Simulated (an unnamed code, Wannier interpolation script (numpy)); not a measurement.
## NbW: Hall response under strain

Aim: follow the Hall conductivities of NbW as the cell is strained.

Main program and level: unnamed code; PBE, plane waves, spinors with spin–orbit coupling; Wannier interpolation.

## 1. Starting point

It takes space group Cmmm (No. 65, orthorhombic). The conventional cell has a = 3.235 Å, b = 4.547 Å, c = 4.598 Å, α = 90.00°, β = 90.00°, γ = 90.00°. Nb has 4 Nb at 2.79 Å and 4 W at 2.81 Å nearest. W has 4 W at 2.79 Å and 4 Nb at 2.81 Å nearest. Farther neighbours are not listed.

As a file:

```cif
data_structure
_symmetry_space_group_name_H-M 'P 1'
_symmetry_Int_Tables_number 1
_cell_length_a 2.7902
_cell_length_b 2.7902
_cell_length_c 4.5985
_cell_angle_alpha 90.000
_cell_angle_beta 90.000
_cell_angle_gamma 109.145
_cell_volume 33.82
loop_
_atom_site_label
_atom_site_type_symbol
_atom_site_fract_x
_atom_site_fract_y
_atom_site_fract_z
_atom_site_occupancy
Nb1 Nb 0.00000 0.00000 0.00000 1
W2 W 0.50000 0.50000 0.50000 1
```

The cell is taken from the Materials Project. The cell comes from a database of computed structures and need not be a phase that has been made.

## 2. Self-consistent run, the unnamed code

A spin Hall current needs spin–orbit coupling here, so the states are spinors from the start. The run fixes the density and the energy scale for the windows of the Wannier step. A path through the zone is solved too, as a test for the model.

Input file input.yaml:

```yaml
crystal:
  lattice:
    - [1.61742925, -2.2736268592, 0.0]
    - [1.61742925, 2.2736268592, 0.0]
    - [0.0, 0.0, 4.5984946638]
  atoms:
    - { symbol: Nb, position: [0.0, 0.0, 0.0] }
    - { symbol: W, position: [0.5, 0.5, 0.5] }
kpoints:
  mp_grid: { grid: [8, 8, 5] }
  band_path:
    path:
      - [0.0, 0.0, 0.0]
      - [-0.5, 0.5, 0.0]
      - [-0.3765179691, 0.6234820309, 0.0]
      - [0.3765179691, 0.3765179691, 0.0]
      - [0.0, 0.0, 0.0]
      - [0.0, 0.0, 0.5]
    npoints: 15
scf:
  occupations: { method: fermi_dirac, width: 0.05 }
  n_extra_bands: 27
  max_iter: 120
hamiltonian:
  xc: pbe
magnetization:
  noncollinear: true
  spin_orbit: true
output:
  write_bands: true
  eigenvalues: true
checkpoint:
  write: ck
```

Started as:

```sh
$ dft run input.yaml --threads 4 --pin off --max-ram 9216MiB --backend cpu --events-out ev --progress --plain --runs-dir out
```

Numbers of over 12 decimals in the logs are rounded to 6 here.

The log of the run:

```text
scf.n_extra_bands = 27 over 27 filled bands (N_el = 27.0): the run solves 54 bands
Engine: dft, x86_64-unknown-linux-gnu
Pseudopotentials: kind: paw_fr
Pseudopotential: Nb, paw_fr, valence charge 13, recommended cutoff 420 eV (normal), Nb.paw#standard-fr
Pseudopotential: W, paw_fr, valence charge 14, recommended cutoff 420 eV (normal), W.paw#standard-fr
Functional definition: PBE
[...]
k-point 0: bands = [... 23 lower, 19.5474, 19.5971, 19.5971, 19.8835, 19.8835, 21.4722, 21.4722, 22.6091, ... 23 higher]
  k-point 1: bands = [... 23 lower, 19.3576, 19.5497, 19.5497, 20.1933, 20.1933, 20.4660, 20.4660, 22.3985, ... 23 higher]
  k-point 2: bands = [... 23 lower, 18.8835, 18.9990, 18.9990, 19.3947, 19.3947, 21.3378, 21.3378, 22.0763, ... 23 higher]
  k-point 62: bands = [... 23 lower, 18.1957, 19.1852, 19.1852, 20.7461, 20.7461, 21.2541, 21.2541, 21.9258, ... 23 higher]
[key lines of the parts left out:]
SCF converged after 8 iterations
Magnetization: |M| = 0.0000 μB,  M = (+0.0000, +0.0000, +0.0000) μB
Free energy (F): -14962.857279 eV
Fermi energy:    19.759217 eV
```

Run time: 11 s. Hardware: 4 threads of AMD EPYC 9R14 (Zen 4), shared host; peak memory 0.7 GiB; 22 s of CPU time.

This step gave:

| Property | Result |
| --- | --- |
| Fermi energy | 19.76 eV |

The run, held to time reversal, converged; its Fermi energy lies at 19.76 eV on this program's zero.

## 3. Overlaps and projections

The dense sums are done on a tight-binding model made from this coarse mesh. The frozen window covers the Fermi energy, where the model has to be best; the outer window reaches high to give the trial orbitals states to project on.

Trial orbitals: Nb 5s, Nb 5p, Nb 4d, W 6s, W 6p and W 5d (36 spinor functions). The windows are counted from the Fermi energy of the run before: outer to 37.8 eV above it, frozen to 3.0 eV.

input.yaml, the sections that differ from step 2:

```yaml
kpoints:
  mp_grid: { grid: [8, 8, 5] }
checkpoint:
  read: ck
output:
  wannier:
    kmesh: [5, 5, 3]
    projections:
      - { species: Nb, l: s, shell: 5 }
      - { species: Nb, l: p, shell: 5 }
      - { species: Nb, l: d, shell: 4 }
      - { species: W, l: s, shell: 6 }
      - { species: W, l: p, shell: 6 }
      - { species: W, l: d, shell: 5 }
    seedname: w
    disentanglement: { window: [12.03, 57.52], frozen_window: [12.03, 22.76] }
# crystal, scf, hamiltonian, magnetization: as in step 2
```

The log of the run:

```text
Nb: the file doesn't list 5p, so it is added from the neutral free atom; the dataset's partial waves leave at most 1.7e-3 of an orbital's norm unspanned inside its sphere
W: the file doesn't list 6p, so it is added from the neutral free atom; the dataset's partial waves leave at most 4.2e-4 of an orbital's norm unspanned inside its sphere
[...]
Crystal: 2 atoms, lattice volume = 33.821 Å³
[...]
k-point 0: bands = [... 23 lower, 19.5474, 19.5971, 19.5971, 19.8835, 19.8835, 21.4722, 21.4722, 22.6091, ... 23 higher]
  k-point 1: bands = [... 23 lower, 19.3576, 19.5497, 19.5497, 20.1933, 20.1933, 20.4660, 20.4660, 22.3985, ... 23 higher]
  k-point 2: bands = [... 23 lower, 18.8835, 18.9990, 18.9990, 19.3947, 19.3947, 21.3378, 21.3378, 22.0764, ... 23 higher]
  k-point 62: bands = [... 23 lower, 18.1957, 19.1852, 19.1852, 20.7461, 20.7461, 21.2541, 21.2541, 21.9258, ... 23 higher]
[key lines of the parts left out:]
SCF converged after 2 iterations
Magnetization: |M| = 0.0000 μB,  M = (+0.0000, +0.0000, +0.0000) μB
Free energy (F): -14962.857279 eV
Fermi energy:    19.759210 eV
```

Run time: 16 s. Hardware: 4 threads; peak memory 0.93 GiB.

The run wrote the overlaps, projections and energies for the next step.

## 4. Berry-phase sums

Now the model is summed over the zone. Several meshes show the convergence; the finer ones use the symmetry of the state to skip equivalent points.

A script picks the subspace from the projections, lowers the spread by a short descent, and takes spin and orbital operators from the orthonormalised projections. Pairs of states closer than 0.02 eV are damped in the spin and orbital sums (the key broadening serves the optics alone). Meshes are rounded to multiples of the Wannier mesh, and the results are averaged over the point group, which imposes its zeros and equalities. The tops of the windows are set anew from the energies on the Wannier mesh. The key l_leaves_out drops the listed p shells from the orbital operator. 

Input file berry.in:

```
seed = w
model = projections
fermi_energy = 19.75922
temperature = 100
threads = 4
electrons = 11
meshes = 20 20 12  45 45 27  65 65 39
reduce_mesh = true
outer_window = 12.03 56.14
frozen_window = 12.03 22.76
subspace_iterations = 15
spread_steps = 150
start = atomic
l_leaves_out = 2 5  # p shells of the metals
broadening = 0.1
bands_file = bands.tsv
path = 0 0 0  -0.5 0.5 0  -0.37651797 0.62348203 0  0.37651797 0.37651797 0  0 0 0  0 0 0.5
check_window = 1.5
```

Started as:

```sh
$ python berry.py berry.in
```

The log of the run:

```text
Wannier interpolation of Berry-phase quantities

 bands 86, functions 36, k-points 75 (5 5 3), neighbours 8
 states in the outer window: 60 to 68; frozen: 10 to 18
 subspace: Omega_I = 35.9827 A^2 after 15 iterations; least singular value of the projections 3.57e-02; spread descent 150 steps; share on the trial orbitals 0.9888
 total spread 43.7142 A^2
   n      centre (A)                     spread (A^2)
   1   -0.0006   -0.6316   -0.6196     1.3570
   2   -0.0003    0.6285    0.6230     1.3566
   3   -0.0005   -0.6226    0.6289     1.3576
   4    0.0001    0.6260   -0.6247     1.3583
   5    0.8743   -0.0002   -0.0004     1.3408
   6   -0.8742   -0.0001   -0.0003     1.3402
[...]
sums are averaged over 16 operations of the point group (8 with time reversal)
 Fermi level of the model for 11 electrons at 100 K: 19.7336 eV (-26 meV from the typed one)

 bands on the path within 1.5 eV of the Fermi level: miss against the run's own, r.m.s. 30.5 meV, largest 123 meV (712 levels)
 model ready after 18 s

 anomalous Hall conductivity at the Fermi level (S/cm)
   mesh            T = 0: yz          zx          xy    |  T: yz          zx          xy       seconds   points summed
   20   20   12          0.0         0.0         0.0  |         0.0         0.0         0.0       3.0      4800
   45   45   27          0.0         0.0         0.0  |         0.0         0.0         0.0       5.6      9375
   65   65   39          0.0         0.0         0.0  |         0.0         0.0         0.0      14.8     25725
 mesh 20 20 12: spin Hall z:xy x:yz y:zx    -614.6    -647.8    -691.5; orbital    4177.1    4331.7    4220.9; Nernst   0.000   0.000   0.000
 mesh 45 45 27: spin Hall z:xy x:yz y:zx    -620.9    -665.7    -711.1; orbital    4206.0    4338.4    4199.9; Nernst   0.000   0.000   0.000
 mesh 65 65 39: spin Hall z:xy x:yz y:zx    -615.1    -681.9    -708.5; orbital    4203.3    4335.9    4204.6; Nernst   0.000   0.000   0.000
 largest part removed by the averaging on the shifted mesh 20 20 12 (noise of model and mesh): ahc 7, shc 52, ohc 28

 at the Fermi level, T = 100 K: states below 11.002, density of states 1.141 /eV a cell
[...]
plasma energies xx yy zz (eV):    7.701    7.748    7.593
[...]
spin Hall conductivity ((hbar/e) S/cm); rows current, columns field
   x         0.0        0.0        0.0
             0.0        0.0     -681.9
             0.0      608.5        0.0
   y         0.0        0.0      779.1
             0.0        0.0        0.0
          -708.5        0.0        0.0
   z         0.0     -615.1        0.0
           693.0        0.0        0.0
             0.0        0.0        0.0
 orbital (atom-centred) Hall conductivity ((hbar/e) S/cm); rows current, columns field
   x         0.0        0.0        0.0
             0.0        0.0     4335.9
             0.0    -4455.5        0.0
   y         0.0        0.0    -4184.4
             0.0        0.0        0.0
          4204.6        0.0        0.0
   z         0.0     4203.3        0.0
         -4312.1        0.0        0.0
             0.0        0.0        0.0
[...]
done after 42 s
```

It took 42 s on 4 threads; peak memory 0.45 GiB; 2 min of CPU time.

Counting electrons on the dense mesh moves the Fermi energy by -26 meV from the typed one; the mesh and smearing of the self-consistent run and the miss of the model all enter. All sums of the script use the moved value.

The model follows the run's bands within 1.5 eV of the Fermi energy to 31 meV r.m.s. and 123 meV at worst, inside the 50 and 400 meV that were set as limits.

On the meshes from coarse to fine the spin Hall component z:xy at 100 K reads -615, -621 and -615 (hbar/e) S/cm. The last step changes it by under 1 %, so at the Fermi energy the sum has settled for this model.

T = 100 K, mesh [65, 65, 39]. The spin Hall conductivity by shift of the Fermi energy, zero at the neutral filling; values in (hbar/e) S/cm:

```
shift of the Fermi energy (eV)   z:xy  x:yz   y:zx
                         -1.50   -683  -170   -286
                         -1.40   -875  -264   -422
                         -1.35   -893  -317   -492
                         -1.25  -1065  -602   -664
                         -1.20  -1176  -652   -807
                         -1.10  -1120  -873  -1241
                         -1.00   -438  -654   -655
                         -0.95   -227  -554   -299
                         -0.85   -134  -527   68.1
                         -0.75   -196  -524    121
                         -0.70   -243  -576    138
                         -0.60   -443  -795   82.2
                         -0.55   -494  -769   91.2
                         -0.45   -372  -364   36.7
                         -0.35   -312  -131    -56
                         -0.30   -307  -136   -126
                         -0.20   -466  -314   -335
                         -0.10   -520  -576   -595
                         -0.05   -527  -640   -659
                          0.00   -615  -682   -708
                          0.05   -697  -689   -784
                          0.10   -763  -710   -849
                          0.20   -796  -731   -931
                          0.30   -699  -662   -915
                          0.35   -616  -644   -874
                          0.45   -528  -465   -635
                          0.55   -490  -316   -508
                          0.60   -525  -390   -558
                          0.70   -573  -447   -610
                          0.75   -572  -412   -625
                          0.85   -513  -437   -718
                          0.95   -459  -433   -756
                          1.00   -427  -428   -759
                          1.10   -368  -423   -724
                          1.20   -274  -397   -642
                          1.25   -183  -376   -601
                          1.35    132  -275   -540
                          1.40    262  -225   -499
                          1.50   86.3  -220   -473
```

## 5. The state with spin–orbit coupling, the unnamed code

The cell is changed (volume strain +0.030, counted from the unstrained cell), and the chain is run anew.

The cell differs from the one that the last finished run ended in (a 2.790 → 2.818 Å, b 2.790 → 2.818 Å, c 4.598 → 4.644 Å).

input.yaml, the sections that differ from step 3:

```yaml
crystal:
  lattice:
    - [1.63344444, -2.29613948, 0.0]
    - [1.63344444, 2.29613948, 0.0]
    - [0.0, 0.0, 4.64402728]
  atoms:
    - { symbol: Nb, position: [0.0, 0.0, 0.0] }
    - { symbol: W, position: [0.5, 0.5, 0.5] }
kpoints:
  mp_grid: { grid: [8, 8, 5] }
  band_path:
    path:
      - [0.0, 0.0, 0.0]
      - [-0.5, 0.5, 0.0]
      - [-0.3765179688, 0.6234820312, 0.0]
      - [0.3765179688, 0.3765179688, 0.0]
      - [0.0, 0.0, 0.0]
      - [0.0, 0.0, 0.5]
    npoints: 15
output:
  write_bands: true
  eigenvalues: true
checkpoint:
  write: ck
# scf, hamiltonian, magnetization: as in step 3
```

Started as:

```sh
$ dft run input.yaml --threads 4 --pin off --max-ram 9216MiB --backend cpu --events-out ev --progress --plain --runs-dir out
```

The log of the run:

```text
[...]
Crystal: 2 atoms, lattice volume = 34.836 Å³
Basis set: ecut = 420 eV, 661 PW (Γ)
Bands: 54, of which v1, the nominal top of the filled ones, is band 27 counted from 1 (26 counted from 0)
Symmetry: 8 space group operations + 8 with time reversal
[...]
k-points: 63 of 320
Projection manifold: j_resolved (fully-relativistic pseudo-atomic orbitals)
[...]
k-point 0: bands = [... 23 lower, 18.9058, 18.9527, 18.9527, 19.2393, 19.2393, 20.6854, 20.6854, 21.8560, ... 23 higher]
  k-point 1: bands = [... 23 lower, 18.7263, 18.9088, 18.9088, 19.5312, 19.5312, 19.7208, 19.7208, 21.6620, ... 23 higher]
  k-point 2: bands = [... 23 lower, 18.2745, 18.3501, 18.3501, 18.7513, 18.7513, 20.6290, 20.6290, 21.3515, ... 23 higher]
  k-point 62: bands = [... 23 lower, 17.5853, 18.5588, 18.5588, 20.0589, 20.0589, 20.5552, 20.5552, 21.2012, ... 23 higher]
[key lines of the parts left out:]
SCF converged after 9 iterations
Magnetization: |M| = 0.0000 μB,  M = (+0.0000, +0.0000, +0.0000) μB
Free energy (F): -14962.843757 eV
Fermi energy:    19.081369 eV
```

Elapsed: 5.8 s, on 4 threads; peak memory 0.69 GiB.

This step gave:

- Fermi energy: 19.08 eV

The run, held to time reversal, converged; its Fermi energy lies at 19.08 eV on this program's zero.

## 6. Overlaps and projections

The Wannier step is made anew for this run.

Trial orbitals: Nb 5s, Nb 5p, Nb 4d, W 6s, W 6p and W 5d (36 spinor functions). The windows are counted from the Fermi energy of the run before: outer to 37.0 eV above it, frozen to 3.0 eV.

input.yaml, the sections that differ from step 5:

```yaml
kpoints:
  mp_grid: { grid: [8, 8, 5] }
checkpoint:
  read: ck
output:
  wannier:
    kmesh: [5, 5, 3]
    projections:
      - { species: Nb, l: s, shell: 5 }
      - { species: Nb, l: p, shell: 5 }
      - { species: Nb, l: d, shell: 4 }
      - { species: W, l: s, shell: 6 }
      - { species: W, l: p, shell: 6 }
      - { species: W, l: d, shell: 5 }
    seedname: w
    disentanglement: { window: [11.48, 56.11], frozen_window: [11.48, 22.08] }
# crystal, scf, hamiltonian, magnetization: as in step 5
```

The log of the run:

```text
[...]
Crystal: 2 atoms, lattice volume = 34.836 Å³
Basis set: ecut = 420 eV, 661 PW (Γ)
Bands: 54, of which v1, the nominal top of the filled ones, is band 27 counted from 1 (26 counted from 0)
Symmetry: 8 space group operations + 8 with time reversal
[...]
k-points: 63 of 320
Projection manifold: j_resolved (fully-relativistic pseudo-atomic orbitals)
[...]
k-point 0: bands = [... 23 lower, 18.9058, 18.9527, 18.9527, 19.2392, 19.2392, 20.6854, 20.6854, 21.8560, ... 23 higher]
  k-point 1: bands = [... 23 lower, 18.7263, 18.9088, 18.9088, 19.5312, 19.5312, 19.7208, 19.7208, 21.6620, ... 23 higher]
  k-point 2: bands = [... 23 lower, 18.2745, 18.3501, 18.3501, 18.7513, 18.7513, 20.6290, 20.6290, 21.3515, ... 23 higher]
  k-point 62: bands = [... 23 lower, 17.5853, 18.5588, 18.5588, 20.0589, 20.0589, 20.5552, 20.5552, 21.2012, ... 23 higher]
[key lines of the parts left out:]
SCF converged after 3 iterations
Magnetization: |M| = 0.0000 μB,  M = (+0.0000, +0.0000, +0.0000) μB
Free energy (F): -14962.843757 eV
Fermi energy:    19.081365 eV
```

Elapsed: 17 s, on 4 threads; peak memory 0.94 GiB.

The run wrote the overlaps, projections and energies for the next step.

(Part 1 of 2 ends here.)

[Logs and program files are shortened in this print: banners, set-up blocks, solver, clock and traceback lines can be left out without a mark of their own.]

[Logs are printed without paths, hosts, clocks, repeated set-up lines and the standing remarks that a program may print on its own settings, such as how far it seeks lower states.]

[Hosts, paths, dates, database ids (printed as entryN), source tags and the programs' standing remarks are cut or masked in the printed files.]

[Where a cell is said to come from a database of computed structures, the database is the Materials Project.]

[Lattice constants of own cells that a recipe calls measured were typed without a cited source.]
